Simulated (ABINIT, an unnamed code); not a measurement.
# Converging GW for K2PdC2 (P-3m1) in ABINIT

What does each rung of G0W0 on K2PdC2 (P-3m1) cost, and what does it buy?

Main program and level: ABINIT 10.8.3; PBEsol and many-body steps on it, plane waves.

In doubt: a PseudoDojo file used here is known to give poor structures and forces, which bears on pressures, cells, forces and phonons.

### 1. The structure

Symmetry: P-3m1, No. 164, trigonal system. The conventional cell has a = 5.118 Å, b = 5.118 Å, c = 5.258 Å, α = 90.00°, β = 90.00°, γ = 120.00°. Nearest to K lie 6 C at 3.00 to 3.45 Å and 3 Pd at 3.30 Å. Nearest to Pd lie 4 C at 2.00 to 3.26 Å and 6 K at 3.30 Å. Nearest to C lie 1 C at 1.26 Å and 2 Pd at 2.00 to 3.26 Å and 6 K at 3.00 to 3.45 Å. Farther neighbours are not listed.

Structure file:

```cif
data_structure
_symmetry_space_group_name_H-M 'P 1'
_symmetry_Int_Tables_number 1
_cell_length_a 5.1182
_cell_length_b 5.1182
_cell_length_c 5.2581
_cell_angle_alpha 90.000
_cell_angle_beta 90.000
_cell_angle_gamma 120.000
_cell_volume 119.29
loop_
_atom_site_label
_atom_site_type_symbol
_atom_site_fract_x
_atom_site_fract_y
_atom_site_fract_z
_atom_site_occupancy
K1 K 0.66667 0.33333 0.72020 1
K2 K 0.33333 0.66667 0.27980 1
Pd3 Pd 0.00000 0.00000 0.00000 1
C4 C 0.00000 0.00000 0.62020 1
C5 C 0.00000 0.00000 0.37980 1
```

The cell and positions are those that the Materials Project relaxed with its own functionals (PBE, PBE+U or r2SCAN), kept fixed.

### 2. Empty states on the mesh, 3×3×2 mesh, 235 bands

This step: ABINIT 10.8.3; DFT, PBEsol, plane waves, norm-conserving pseudopotentials.

The sums over transitions need many empty states on a uniform mesh; this step solves for them.

run.abi

```
acell 3*1.0 Angstrom
rprim 
  5.118184061448 -0.000000000011 0.000000000000
  -2.559092030714 4.432477418464 0.000000000000
  0.000000000000 0.000000000000 5.258137180000
ntypat 3
znucl 19 46 6
natom 5
typat 1 1 2 3 3
xred 
  0.666666666667 0.333333333333 0.720198210000
  0.333333333333 0.666666666667 0.279801790000
  0.000000000000 0.000000000000 0.000000000000
  0.000000000000 0.000000000000 0.620196780000
  0.000000000000 0.000000000000 0.379803220000
pp_dirpath "pseudos"
pseudos "K.upf, Pd.upf, C.upf"
ecut 37
ngkpt 3 3 2
nshiftk 1
shiftk 0 0 0
kptopt 1
chksymbreak 0
iscf -2
irdden 1
istwfk *1
nband 235
nbdbuf 20
tolwfr 1e-09
nstep 60
prtvol 0
indata_prefix "in"
outdata_prefix "out"
tmpdata_prefix "tmp"
```

Command:

```console
OMP_NUM_THREADS=1 mpirun -n 4 abinit run.abi > log
```

Numbers of over 12 decimals in the logs are rounded to 6 here.

The log of the run:

```text
.Version 10.8.3 of ABINIT. v10.8.2 released Aug 2026.

 Symmetries : space group P-3 m 1 (#164); Bravais hP (primitive hexag.)
[... echo of the input left out ...]
== DATASET  1 ==================================================================
-   mpi_nproc: 4, omp_nthreads: 1 (-1 if OMP is not activated)

--- !DatasetInfo
iteration_state: {dtset: 1, }
dimensions: {natom: 5, nkpt: 6, mband: 235, nsppol: 1, nspinor: 1, nspden: 1, mpw: 8704, }
cutoff_energies: {ecut:  37.0, pawecutdg:  -1.0, }
[...]
2.75821    2.80668    2.80668    2.84857    2.85452    2.85721    2.85721    2.88879
   2.88879    2.90905    2.90907    2.90988    2.90992    2.92085    2.95477    2.98863
   2.99452    3.02280    3.03059
 prteigrs : prtvol=0 or 1, do not print more k-points.

== END DATASET(S) ==============================================================
================================================================================

 -outvars: echo values of variables after computation  --------
            nband         235
             nkpt           6
          spgroup         164
 [... the other variables as echoed above ...]

 Calculation completed.
```

The job ended after 5.9 min (4 MPI ranks of Intel Xeon Platinum 8223CL at 3.00GHz (Skylake/Cascade Lake), shared host; peak memory 0.61 GiB).

Numbers from this step:

- gap: 1.694 eV
- k of the valence top: 0, 0, 0.5
- k of the conduction bottom: 0.3333, 0, 0.5
- least direct gap: 1.714 eV
- k points computed: 6
- lowest point of the top converged band, above the valence top: 71.1216 eV

On this mesh the gap is 1.694 eV.

The density comes from a self-consistent run that is not shown.

### 3. Screening, 3×3×2 mesh, 46 bands, screening to 62.6 eV

The RPA dielectric matrix is built and inverted for each q.

This step: RPA screening on PBEsol, plane waves, norm-conserving pseudopotentials.

Edit run.abi of step 2 so:

```diff
@@ -23,10 +23,11 @@
 chksymbreak 0
-iscf -2
-irdden 1
 istwfk *1
-nband 235
-nbdbuf 20
-tolwfr 1e-09
-nstep 60
-prtvol 0
+occopt 1
+irdwfk 1
+optdriver 3
+nband 46
+ecuteps 2.3
+inclvkb 2
+awtr 1
+symchi 1
 indata_prefix "in"
```

The log of the run:

```text
.Version 10.8.3 of ABINIT. v10.8.2 released Aug 2026.

 Symmetries : space group P-3 m 1 (#164); Bravais hP (primitive hexag.)
[... echo of the input left out ...]
== DATASET  1 ==================================================================
-   mpi_nproc: 4, omp_nthreads: 1 (-1 if OMP is not activated)

--- !DatasetInfo
iteration_state: {dtset: 1, }
dimensions: {natom: 5, nkpt: 6, mband: 46, nsppol: 1, nspinor: 1, nspden: 1, mpw: 8704, }
cutoff_energies: {ecut:  37.0, pawecutdg:  -1.0, }
electrons: {nelect:   4.40000000E+01, charge:   0.00000000E+00, occopt:   1.00000000E+00, tsmear:   1.00000000E-02, }

 SCREENING: Calculation of the susceptibility and dielectric matrices

 Based on a program developped by R.W. Godby, V. Olevano, G. Onida, and L. Reining.
 Incorporated in ABINIT by V. Olevano, G.-M. Rignanese, and M. Torrent.
.Using double precision arithmetic ; gwpc =  8

[... cell and pseudopotentials left out ...]
--------------------------------------------------------------------------------

 ==== K-mesh for the wavefunctions ====
 Number of points in the irreducible wedge :     6
[... list of points left out ...]
 Together with 12 symmetry operations and time-reversal symmetry
 yields    18 points in the full Brillouin Zone.

 ==== Q-mesh for the screening function ====
 Number of points in the irreducible wedge :     6
[... list of points left out ...]
 Together with 12 symmetry operations and time-reversal symmetry
 yields    18 points in the full Brillouin Zone.

 setmesh: FFT mesh size selected  =    30x   30x   36
          total number of points  =        32400

 vcoul_init : cutoff-mode = AUXILIARY_FUNCTION
 q-points for optical limit:   1
     1)      0.000010    0.000020    0.000030

- screening: taking advantage of time-reversal symmetry
- Maximum band index for partially occupied states nbvw = 22
- Remaining bands to be divided among processors   nbcw = 24
- Number of bands treated by each node ~6

 Number of electrons calculated from density =   44.0000; Expected =   44.0000
 average of density, n =  0.054659
 r_s =    1.6346
 omega_plasma =   22.5521 [eV]

 calculating chi0 at frequencies [eV] :
  1    0.000000E+00    0.000000E+00
  2    0.000000E+00    2.255207E+01

--------------------------------------------------------------------------------
  q-point number  1        q = ( 0.000000, 0.000000, 0.000000) [r.l.u.]
--------------------------------------------------------------------------------
[... chi0 elements left out ...]
 For q-point:  0.000010 0.000020 0.000030
  dielectric constant =  10.4141
  dielectric constant without local fields =  12.4143

  Average fulfillment of the sum rule on Im[epsilon] for q-point    1 :     24.53  [%]
[... wings left out ...]
  q-point number  2        q = ( 0.333333, 0.000000, 0.000000) [r.l.u.]
--------------------------------------------------------------------------------
[... chi0 elements left out ...]
  Average fulfillment of the sum rule on Im[epsilon] for q-point    2 :     34.16  [%]

 [... 4 further q-points ...]
```

Elapsed: 20 s, on 4 MPI ranks; peak memory 0.93 GiB; 78 s of CPU time.

Numbers from this step:

* ε∞ with local fields, on this mesh, along the program's q direction: 10.41
* the same without local fields: 12.41
* plasma frequency: 22.55 eV
* plane waves in the screening matrix: 145

Local fields lower ε∞ by 16 %. On a Γ-centred mesh this coarse the value itself is usually too large, while a short band sum pulls it down.

### 4. 46 bands, 62.6 eV

The self-energy is evaluated for the states that the input lists, and the levels follow from it, in one-shot runs by the linearised quasiparticle equation.

This step: G0W0 on PBEsol, plane waves, norm-conserving pseudopotentials.

Edit run.abi of step 3 so:

```diff
@@ -26,8 +26,19 @@
 irdwfk 1
-optdriver 3
+optdriver 4
 nband 46
+gwcalctyp 0
+ecutsigx 37
+symsigma 1
+nkptgw 3
+kptgw 
+  0.0000000000 0.0000000000 0.5000000000
+  0.3333333333 0.0000000000 0.5000000000
+  0.0000000000 0.0000000000 0.0000000000
+bdgw 
+  21 24
+  21 24
+  21 24
 ecuteps 2.3
-inclvkb 2
-awtr 1
-symchi 1
+irdscr 1
+ppmodel 1
 indata_prefix "in"
```

The log of the run:

```text
.Version 10.8.3 of ABINIT. v10.8.2 released Aug 2026.

 Symmetries : space group P-3 m 1 (#164); Bravais hP (primitive hexag.)
[... echo of the input left out ...]
== DATASET  1 ==================================================================
-   mpi_nproc: 4, omp_nthreads: 1 (-1 if OMP is not activated)

--- !DatasetInfo
iteration_state: {dtset: 1, }
dimensions: {natom: 5, nkpt: 6, mband: 46, nsppol: 1, nspinor: 1, nspden: 1, mpw: 8704, }
cutoff_energies: {ecut:  37.0, pawecutdg:  -1.0, }
electrons: {nelect:   4.40000000E+01, charge:   0.00000000E+00, occopt:   1.00000000E+00, tsmear:   1.00000000E-02, }

 SIGMA: Calculation of the GW corrections

 Based on a program developped by R.W. Godby, V. Olevano, G. Onida, and L. Reining.
 Incorporated in ABINIT by V. Olevano, G.-M. Rignanese, and M. Torrent.
.Using double precision arithmetic ; gwpc =  8

[... cell and pseudopotentials left out ...]
--------------------------------------------------------------------------------

 ==== K-mesh for the wavefunctions ====
 Number of points in the irreducible wedge :     6
[... list of points left out ...]
 Together with 12 symmetry operations and time-reversal symmetry
 yields    18 points in the full Brillouin Zone.

 ==== Q-mesh for screening function ====
 Number of points in the irreducible wedge :     6
[... list of points left out ...]
 Together with 12 symmetry operations and time-reversal symmetry
 yields    18 points in the full Brillouin Zone.

 vcoul_init : cutoff-mode = AUXILIARY_FUNCTION
 q-points for optical limit:   1
     1)      0.000010    0.000020    0.000030
 setmesh: FFT mesh size selected  =    45x   45x   60
          total number of points  =       121500

 Number of electrons calculated from density =   44.0000; Expected =   44.0000
 average of density, n =  0.054659
 r_s =    1.6346
 omega_plasma =   22.5521 [eV]

 === KS Band Gaps ===
  >>>> For spin  1
   Minimum direct gap =   1.7136 [eV], located at k-point      :   0.3333  0.0000  0.5000
   Fundamental gap    =   1.6937 [eV], Top of valence bands at :   0.0000  0.0000  0.5000
                                       Bottom of conduction at :   0.3333  0.0000  0.5000
 SIGMA fundamental parameters:
 PLASMON POLE MODEL  1
 number of plane-waves for SigmaX                 8613
 number of plane-waves for SigmaC and W            145
 number of plane-waves for wavefunctions          8613
 number of bands                                    46
 number of independent spin polarizations            1
 number of spinorial components                      1
 number of k-points in IBZ                           6
 number of q-points in IBZ                           6
 number of symmetry operations                      12
 number of k-points in BZ                           18
 number of q-points in BZ                           18
 number of frequencies for dSigma/dE                 9
 frequency step for dSigma/dE [eV]                0.25
 number of omega for Sigma on real axis              0
 max omega for Sigma on real axis  [eV]           0.00
 zcut for avoiding poles [eV]                     0.10

 EPSILON^-1 parameters (SCR file):
 dimension of the eps^-1 matrix on file            145
 dimension of the eps^-1 matrix used               145
 number of plane-waves for wavefunctions          8613
 number of bands                                    46
 number of q-points in IBZ                           6
 number of frequencies                               2
 number of real frequencies                          1
 number of imag frequencies                          1

 matrix elements of self-energy operator (all in [eV])

 Perturbative Calculation

--- !SelfEnergy_ee
iteration_state: {dtset: 1, }
kpoint     : [   0.000,    0.000,    0.500, ]
spin       : 1
KS_gap     :    2.660
QP_gap     :    4.173
Delta_QP_KS:    1.513
data: !SigmaeeData |
     Band     E0 <VxcDFT>   SigX SigC(E0)      Z dSigC/dE  Sig(E)    E-E0       E
       21   3.223 -20.018 -24.052   4.304   0.740  -0.352 -19.818   0.199   3.423
       22   3.223 -20.018 -24.052   4.304   0.740  -0.352 -19.818   0.199   3.423
       23   5.883 -10.705  -6.226  -2.337   0.800  -0.251  -8.993   1.712   7.596
       24   5.883 -10.705  -6.226  -2.337   0.800  -0.251  -8.993   1.712   7.596

--- !SelfEnergy_ee
iteration_state: {dtset: 1, }
kpoint     : [   0.333,    0.000,    0.500, ]
spin       : 1
KS_gap     :    1.714
QP_gap     :    2.713
Delta_QP_KS:    0.999
data: !SigmaeeData |
     Band     E0 <VxcDFT>   SigX SigC(E0)      Z dSigC/dE  Sig(E)    E-E0       E
       21   3.181 -20.033 -24.124   4.332   0.740  -0.352 -19.854   0.179   3.360
       22   3.204 -19.892 -23.909   4.281   0.740  -0.351 -19.697   0.195   3.399
[...]
--- !SelfEnergy_ee
iteration_state: {dtset: 1, }
kpoint     : [   0.000,    0.000,    0.000, ]
spin       : 1
KS_gap     :    5.247
QP_gap     :    6.345
Delta_QP_KS:    1.098
data: !SigmaeeData |
     Band     E0 <VxcDFT>   SigX SigC(E0)      Z dSigC/dE  Sig(E)    E-E0       E
[...]
22   2.088 -21.547 -27.218   5.681   0.703  -0.421 -21.540   0.007   2.095
       23   7.336 -10.962  -7.114  -2.479   0.808  -0.238  -9.856   1.105   8.441
       24   7.675  -7.427  -3.056  -3.005   0.819  -0.221  -6.309   1.118   8.793

== END DATASET(S) ==============================================================
================================================================================

 -outvars: echo values of variables after computation  --------
           etotal      0.0000000000E+00
            nband          46
             nkpt           6
          spgroup         164
 [... the other variables as echoed above ...]

 Calculation completed.
```

Elapsed: 11 s, on 4 MPI ranks; peak memory 0.81 GiB; 44 s of CPU time.

This step gave:

```yaml
g0w0_gap_on_the_points_computed: 2.689 eV
starting_gap_on_the_mesh: 1.694 eV
k_of_the_valence_top: 0, 0, 0.5
k_of_the_conduction_bottom: 0.3333, 0, 0.5
z_at_the_valence_top: 0.74
z_at_the_conduction_bottom: 0.806
least_direct_g0w0_gap_on_the_computed_points: 2.713 eV
```

The gap on the mesh goes from 1.69 eV to 2.69 eV, a correction of +1.00 eV.

### 5. Screening, 3×3×2 mesh, 101 bands, screening to 114.3 eV

This step: RPA screening on PBEsol, plane waves, norm-conserving pseudopotentials.

Edit run.abi of step 4 so:

```diff
@@ -26,19 +26,8 @@
 irdwfk 1
-optdriver 4
-nband 46
-gwcalctyp 0
-ecutsigx 37
-symsigma 1
-nkptgw 3
-kptgw 
-  0.0000000000 0.0000000000 0.5000000000
-  0.3333333333 0.0000000000 0.5000000000
-  0.0000000000 0.0000000000 0.0000000000
-bdgw 
-  21 24
-  21 24
-  21 24
-ecuteps 2.3
-irdscr 1
-ppmodel 1
+optdriver 3
+nband 101
+ecuteps 4.2
+inclvkb 2
+awtr 1
+symchi 1
 indata_prefix "in"
```

The log of the run:

```text
.Version 10.8.3 of ABINIT. v10.8.2 released Aug 2026.

 Symmetries : space group P-3 m 1 (#164); Bravais hP (primitive hexag.)
[... echo of the input left out ...]
== DATASET  1 ==================================================================
-   mpi_nproc: 4, omp_nthreads: 1 (-1 if OMP is not activated)

--- !DatasetInfo
iteration_state: {dtset: 1, }
dimensions: {natom: 5, nkpt: 6, mband: 101, nsppol: 1, nspinor: 1, nspden: 1, mpw: 8704, }
cutoff_energies: {ecut:  37.0, pawecutdg:  -1.0, }
electrons: {nelect:   4.40000000E+01, charge:   0.00000000E+00, occopt:   1.00000000E+00, tsmear:   1.00000000E-02, }

 SCREENING: Calculation of the susceptibility and dielectric matrices

 Based on a program developped by R.W. Godby, V. Olevano, G. Onida, and L. Reining.
 Incorporated in ABINIT by V. Olevano, G.-M. Rignanese, and M. Torrent.
.Using double precision arithmetic ; gwpc =  8

[... cell and pseudopotentials left out ...]
--------------------------------------------------------------------------------

 ==== K-mesh for the wavefunctions ====
 Number of points in the irreducible wedge :     6
[... list of points left out ...]
 Together with 12 symmetry operations and time-reversal symmetry
 yields    18 points in the full Brillouin Zone.

 ==== Q-mesh for the screening function ====
 Number of points in the irreducible wedge :     6
[... list of points left out ...]
 Together with 12 symmetry operations and time-reversal symmetry
 yields    18 points in the full Brillouin Zone.

 setmesh: FFT mesh size selected  =    32x   32x   40
          total number of points  =        40960

 vcoul_init : cutoff-mode = AUXILIARY_FUNCTION
 q-points for optical limit:   1
     1)      0.000010    0.000020    0.000030

- screening: taking advantage of time-reversal symmetry
- Maximum band index for partially occupied states nbvw = 22
- Remaining bands to be divided among processors   nbcw = 79
- Number of bands treated by each node ~19

 Number of electrons calculated from density =   44.0000; Expected =   44.0000
 average of density, n =  0.054659
 r_s =    1.6346
 omega_plasma =   22.5521 [eV]

 calculating chi0 at frequencies [eV] :
  1    0.000000E+00    0.000000E+00
  2    0.000000E+00    2.255207E+01

--------------------------------------------------------------------------------
  q-point number  1        q = ( 0.000000, 0.000000, 0.000000) [r.l.u.]
--------------------------------------------------------------------------------
[... chi0 elements left out ...]
 For q-point:  0.000010 0.000020 0.000030
  dielectric constant =  10.5170
  dielectric constant without local fields =  12.5502

  Average fulfillment of the sum rule on Im[epsilon] for q-point    1 :     47.80  [%]
[... wings left out ...]
  q-point number  2        q = ( 0.333333, 0.000000, 0.000000) [r.l.u.]
--------------------------------------------------------------------------------
[... chi0 elements left out ...]
  Average fulfillment of the sum rule on Im[epsilon] for q-point    2 :     56.00  [%]

 [... 4 further q-points ...]
```

Wall time 85 s (4 MPI ranks); peak memory 1.3 GiB; 5.6 min of CPU time.

This step gave:

```yaml
eps_infinity_with_local_fields_on_this_mesh_along_the_program_s_q_direction: 10.52
the_same_without_local_fields: 12.55
plasma_frequency: 22.55 eV
plane_waves_in_the_screening_matrix: 339
```

(Continued in part 2 of 2.)

[Paths, hosts, dates, memory and timing lines, banners, echoed tables and standing remarks are left out of the program output.]

[Logs are printed without paths, hosts, clocks, repeated set-up lines and the standing remarks that a program may print on its own settings, such as how far it seeks lower states.]

[Runs of the session that timed out or met a known fault of the program may be left out.]

[Hosts, paths, dates, database ids (printed as entryN), source tags and the programs' standing remarks are cut or masked in the printed files.]

[G0W0 gaps are taken among the corrected bands and points alone; a level outside them can change the order at an edge.]

[Where the unnamed code stands beside ABINIT at settings called matched, ABINIT's density can come from a denser mesh and the files from another edition; pairs whose starting gaps differed by over 0.03 eV were left out, so agreement reads better than it is.]
